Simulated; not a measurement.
# TiS2 (P-3m1): free strain along b against strain, fitted and tested on a withheld row

The database entry behind the starting cell is an old determination (1949), so it need not match the best structure at ambient conditions.

System: TiS2 (P-3m1), 2 S and 1 Ti in the cell. From the study “TiS2 (P-3m1) under uniaxial strain along c”.

Method: DFT PBE+D3(BJ), scalar-relativistic, plane waves, PAW; PAW set soft_1. Settings shared by all rows: cutoff 420 eV, 15×15×8 k-mesh. Only the zone centre was solved, so an instability at another wavevector cannot show here.

Stress is positive in compression; energies are extrapolated to zero smearing, and E0 is that at rest; the edges not held and the atoms are relaxed in each cell; all runs use 15×15×8 k points and Methfessel-Paxton smearing of 0.2 eV.

Results; the value marked ? is withheld:

```csv
strain (%),free strain along b (%)
-4,0.3536
-3,0.2443
-2,0.1497
-1,0.0683
0,0.0000
1,-0.0581
2,-0.1076
3,?
4,-0.1844
```

**Question.** Choose a law, fit it, and give the withheld free strain along b (strain = 3 %).

**Law.** A free edge answers a strain in proportion at first, so a cubic holds the ratio and its change. In symbols, y = c0 + c1 x + c2 x² + c3 x³, both in %, with free strain along b in %.

**Fit.** Least squares on 8 rows gives c0 = -1.1290e-4, c1 = -0.063269, c2 = 0.0052972 and c3 = -2.4959e-4.

```
strain (%)  computed       fit  computed − fit
        -4    0.3536   0.35369        -0.00009
        -3    0.2443   0.24411         0.00019
        -2    0.1497   0.14961         0.00009
        -1    0.0683   0.06870        -0.00040
         0    0.0000  -0.00011         0.00011
         1   -0.0581  -0.05833         0.00023
         2   -0.1076  -0.10746        -0.00014
         4   -0.1844  -0.18441         0.00001
```

At zero strain the ratio is −c1 = 0.0633, the Poisson ratio for this pair of directions.

**Prediction.** At strain = 3 % the law predicts -0.14898 %. The computed value is -0.1496 %, 0.00062 below the prediction (0.4 % of it). The row lies between fitted rows, so this is an interpolation. The miss is 3.2 times the rms residual of the fit, 0.00019.

Wall times in the study that this comes from, which may hold more runs than are used here (PBE+D3(BJ), TiS2, 3 atoms, k-mesh 15×15×8, cutoff 420 eV), all on 4 threads of Intel Xeon at 2.50GHz (Skylake/Cascade Lake), shared host:

| run | runs | wall time |
| --- | --- | --- |
| cell relaxation | 10 | 34 to 76 s each |
| DFPT phonons | 9 | 91 s to 2.3 min each |

[Logs are printed without paths, hosts, clocks, repeated set-up lines and the standing remarks that a program may print on its own settings, such as how far it seeks lower states.]

[Hosts, paths, dates, database ids (printed as entryN), source tags and the programs' standing remarks are cut or masked in the printed files.]
